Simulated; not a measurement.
# Collinear magnetic orders of Mn3Si

A self-consistent run ends on one state, which hangs on the start. Several orders of Mn3Si are therefore started and their energies compared.

Method: PBEsol; plane-wave spin-polarised DFT, collinear, default PAW files, self-consistent single point.

This is a report of a sequence of runs, with most program output left out.

**1. The starting structure**

It takes space group Fm-3m (No. 225, cubic). Conventional cell: a = 5.722 Å, b = 5.722 Å, c = 5.722 Å, α = 90.00°, β = 90.00°, γ = 90.00°. Nearest to Mn lie 8 Mn at 2.48 Å and 6 Si at 2.86 Å. Nearest to Mn lie 4 Si at 2.48 Å and 4 Mn at 2.48 Å. Nearest to Si lie 14 Mn at 2.48 to 2.86 Å. Farther neighbours are not listed.

**2. Run 1 (ferro +++)**

A self-consistent run from these starting moments shows which magnetic state they lead to.

All moments start parallel, the simplest order.

File input.yaml:

```yaml
crystal:
  lattice:
    - [0.0, 2.861, 2.861]
    - [2.861, 0.0, 2.861]
    - [2.861, 2.861, 0.0]
  atoms:
    - { symbol: Mn, position: [0.5, 0.5, 0.5], spin: 3.5 }
    - { symbol: Mn, position: [0.25, 0.25, 0.25], spin: 3.5 }
    - { symbol: Mn, position: [0.75, 0.75, 0.75], spin: 3.5 }
    - { symbol: Si, position: [0.0, 0.0, 0.0] }
magnetization:
  spin_polarized: true
kpoints:
  mp_grid: { grid: [10, 10, 10] }
hamiltonian:
  xc: pbesol
scf:
  occupations: { method: fermi_dirac, width: 0.1 }
  lower_state_search: "off"
checkpoint:
  write: ground.run
  compress: false
  write_wavefunctions: false
  write_every: 100000
```

The run is started by

```
> dft run input.yaml --threads 4 --pin off --max-ram 8192MiB --backend cpu --events-out ev --progress --plain --runs-dir out
```

Wall time 3.1 s (4 threads of AMD EPYC 9R14 (Zen 4), shared host); peak memory 0.47 GiB; 8.7 s of CPU time.

Site moment by atom:

```csv
atom,site moment (μB)
Mn1,2.51
Mn2,-0.77
Mn3,-0.77
Si4,0.04
```

The run ends ferrimagnetic, with moments up to 2.51 μB; some typed moments turned over.

**3. Order 2, typed as ferri +−−**

Opposed moments come next; the k mesh has the same density, so that energies compare.

input.yaml, the sections that differ from step 2:

```yaml
crystal:
  lattice:
    - [0.0, 2.861, 2.861]
    - [2.861, 0.0, 2.861]
    - [2.861, 2.861, 0.0]
  atoms:
    - { symbol: Mn, position: [0.5, 0.5, 0.5], spin: 3.5 }
    - { symbol: Mn, position: [0.25, 0.25, 0.25], spin: -3.5 }
    - { symbol: Mn, position: [0.75, 0.75, 0.75], spin: -3.5 }
    - { symbol: Si, position: [0.0, 0.0, 0.0] }
# magnetization, kpoints, hamiltonian, scf, checkpoint: as in step 2
```

It took 1.9 s on 4 threads; peak memory 0.49 GiB; 6.6 s of CPU time.

Site moment by atom:

```csv
atom,site moment (μB)
Mn1,2.51
Mn2,-0.77
Mn3,-0.77
Si4,0.04
```

The run ends ferrimagnetic, with moments up to 2.51 μB.

**4. Order 3, typed as antiferro q=(0,1/2,1/2) +−+−−+**

Wavevectors q are in fractions of the reciprocal vectors of the first cell as typed.

The cell is doubled to 8 atoms to hold this order.

input.yaml, the sections that differ from step 3:

```yaml
crystal:
  lattice:
    - [0.0, 2.861, 2.861]
    - [5.722, 0.0, 5.722]
    - [5.722, 2.861, 2.861]
  atoms:
    - { symbol: Mn, position: [0.5, 0.0, 0.5], spin: 3.5 }
    - { symbol: Mn, position: [0.5, 0.5, 0.5], spin: -3.5 }
    - { symbol: Mn, position: [0.25, 0.0, 0.25], spin: 3.5 }
    - { symbol: Mn, position: [0.25, 0.5, 0.25], spin: -3.5 }
    - { symbol: Mn, position: [0.75, 0.0, 0.75], spin: -3.5 }
    - { symbol: Mn, position: [0.75, 0.5, 0.75], spin: 3.5 }
    - { symbol: Si, position: [0.0, 0.0, 0.0] }
    - { symbol: Si, position: [0.0, 0.5, 0.0] }
kpoints:
  mp_grid: { grid: [10, 5, 10] }
# magnetization, hamiltonian, scf, checkpoint: as in step 3
```

It took 9.8 s on 4 threads; peak memory 0.81 GiB.

Site moment by atom:

```csv
atom,site moment (μB)
Mn1,2.15
Mn2,-2.15
Mn3,0.00
Mn4,0.00
Mn5,0.00
Mn6,0.00
Si7,0.00
Si8,0.00
```

The run ends antiferromagnetic, with moments up to 2.15 μB; some typed moments fell under 0.15 μB, 10.7 meV an atom above the first run in free energy.

**5. Order 4, typed as antiferro q=(0,0,1/2) +−+−+−**

This order needs a doubled cell of 8 atoms.

This run holds the same structure in another cell (b 8.092 → 4.046 Å, c 7.008 → 8.092 Å, α 30.0 → 60.0°, β 54.7 → 60.0°).

input.yaml, the sections that differ from step 4:

```yaml
crystal:
  lattice:
    - [0.0, 2.861, 2.861]
    - [2.861, 0.0, 2.861]
    - [5.722, 5.722, 0.0]
  atoms:
    - { symbol: Mn, position: [0.5, 0.5, 0.25], spin: 3.5 }
    - { symbol: Mn, position: [0.5, 0.5, 0.75], spin: -3.5 }
    - { symbol: Mn, position: [0.25, 0.25, 0.125], spin: 3.5 }
    - { symbol: Mn, position: [0.25, 0.25, 0.625], spin: -3.5 }
    - { symbol: Mn, position: [0.75, 0.75, 0.375], spin: 3.5 }
    - { symbol: Mn, position: [0.75, 0.75, 0.875], spin: -3.5 }
    - { symbol: Si, position: [0.0, 0.0, 0.0] }
    - { symbol: Si, position: [0.0, 0.0, 0.5] }
kpoints:
  mp_grid: { grid: [10, 10, 5] }
# magnetization, hamiltonian, scf, checkpoint: as in step 4
```

The job ended after 5.4 s (4 threads; peak memory 0.85 GiB).

The run ends antiferromagnetic, with moments up to 2.25 μB; some typed moments turned over, 4.11 meV an atom above the first run in free energy.

**6. Order 5, typed as antiferro q=(0,0,1/2) +−+−−+**

The cell is doubled to 8 atoms to hold this order.

Edit input.yaml of step 5 so:

```diff
@@ -10,4 +10,4 @@
     - { symbol: Mn, position: [0.25, 0.25, 0.625], spin: -3.5 }
-    - { symbol: Mn, position: [0.75, 0.75, 0.375], spin: 3.5 }
-    - { symbol: Mn, position: [0.75, 0.75, 0.875], spin: -3.5 }
+    - { symbol: Mn, position: [0.75, 0.75, 0.375], spin: -3.5 }
+    - { symbol: Mn, position: [0.75, 0.75, 0.875], spin: 3.5 }
     - { symbol: Si, position: [0.0, 0.0, 0.0] }
```

Wall time 10 s (4 threads); peak memory 0.8 GiB.

The run ends antiferromagnetic, with moments up to 2.25 μB; some typed moments turned over, 4.11 meV an atom above the first run in free energy.

**7. Start 6: antiferro q=(0,0,1/2) +−−+−+**

The cell is doubled to 8 atoms to hold this order.

Edit input.yaml of step 6 so:

```diff
@@ -8,4 +8,4 @@
     - { symbol: Mn, position: [0.5, 0.5, 0.75], spin: -3.5 }
-    - { symbol: Mn, position: [0.25, 0.25, 0.125], spin: 3.5 }
-    - { symbol: Mn, position: [0.25, 0.25, 0.625], spin: -3.5 }
+    - { symbol: Mn, position: [0.25, 0.25, 0.125], spin: -3.5 }
+    - { symbol: Mn, position: [0.25, 0.25, 0.625], spin: 3.5 }
     - { symbol: Mn, position: [0.75, 0.75, 0.375], spin: -3.5 }
```

Run time: 4.9 s. Hardware: 4 threads; peak memory 0.86 GiB.

The run ends antiferromagnetic, with moments up to 2.25 μB, 4.11 meV an atom above the first run in free energy.

**8. Ranking**

Lowest of the starts tried; no proof of the ground state; «order kept» is no where a typed moment turned over or fell under 0.15 μB. Ranking, by row:

```csv
typed order,final state,order kept,energy over the lowest (meV an atom),energy (meV a magnetic atom),largest moment (μB),net moment (μB a cell),atoms
ferri +--,ferrimagnetic,yes,0,0,2.505,1.046,4
ferro +++,ferrimagnetic,no,0,0,2.506,1.046,4
"antiferro q=(0,0,1/2) +--+-+",antiferromagnetic,yes,4.108,5.477,2.25,0,8
"antiferro q=(0,0,1/2) +-+--+",antiferromagnetic,no,4.108,5.477,2.25,0,8
"antiferro q=(0,0,1/2) +-+-+-",antiferromagnetic,no,4.108,5.477,2.25,0,8
"antiferro q=(0,1/2,1/2) +-+--+",antiferromagnetic,no,10.73,14.31,2.151,0,8
```

**9. Outcome**

```
lowest state found                : ferrimagnetic (typed ferri +−−)
largest site moment in that state : 2.51 μB
net moment a cell in that state   : 1.05 μB
next state                        : antiferromagnetic, 5.48 meV a magnetic atom higher
```

Of the runs that finished, the ferrimagnetic state from the start «ferri +−−» lies lowest, with moments up to 2.51 μB, 5.5 meV a magnetic atom below the next, an antiferromagnetic state. 4 of 6 starts lost or turned typed moments, so their energies belong to the state reached, not the one typed. A coupling run on the lowest state with moments reads a negative rotation (-76 meV a cell at q = (0.00, 0.00, -0.50) of its cell, a point of a coarse mesh), so another order, collinear or not, may lie lower; for orders in the ranking the self-consistent energies outweigh this reading. These are free energies at a smearing of 0.1 eV.

What this leaves open: Only free energies at a smearing of 0.1 eV are compared; with states at the Fermi level the differences shift at zero width. Only the starts of this study were tried, which is no proof of the ground state: further patterns and wavevectors are not in the ranking. The cell is a database entry; whether it is the phase that this substance takes at low temperature was not checked, so the results belong to this structure alone. The program's own search for lower states was off in the run that this rests on.

[Logs and program files are shortened in this print: banners, set-up blocks, solver, clock and traceback lines can be left out without a mark of their own.]

[Logs are printed without paths, hosts, clocks, repeated set-up lines and the standing remarks that a program may print on its own settings, such as how far it seeks lower states.]

[Hosts, paths, dates, database ids (printed as entryN), source tags and the programs' standing remarks are cut or masked in the printed files.]

[Where a cell is said to come from a database of computed structures, the database is the Materials Project.]
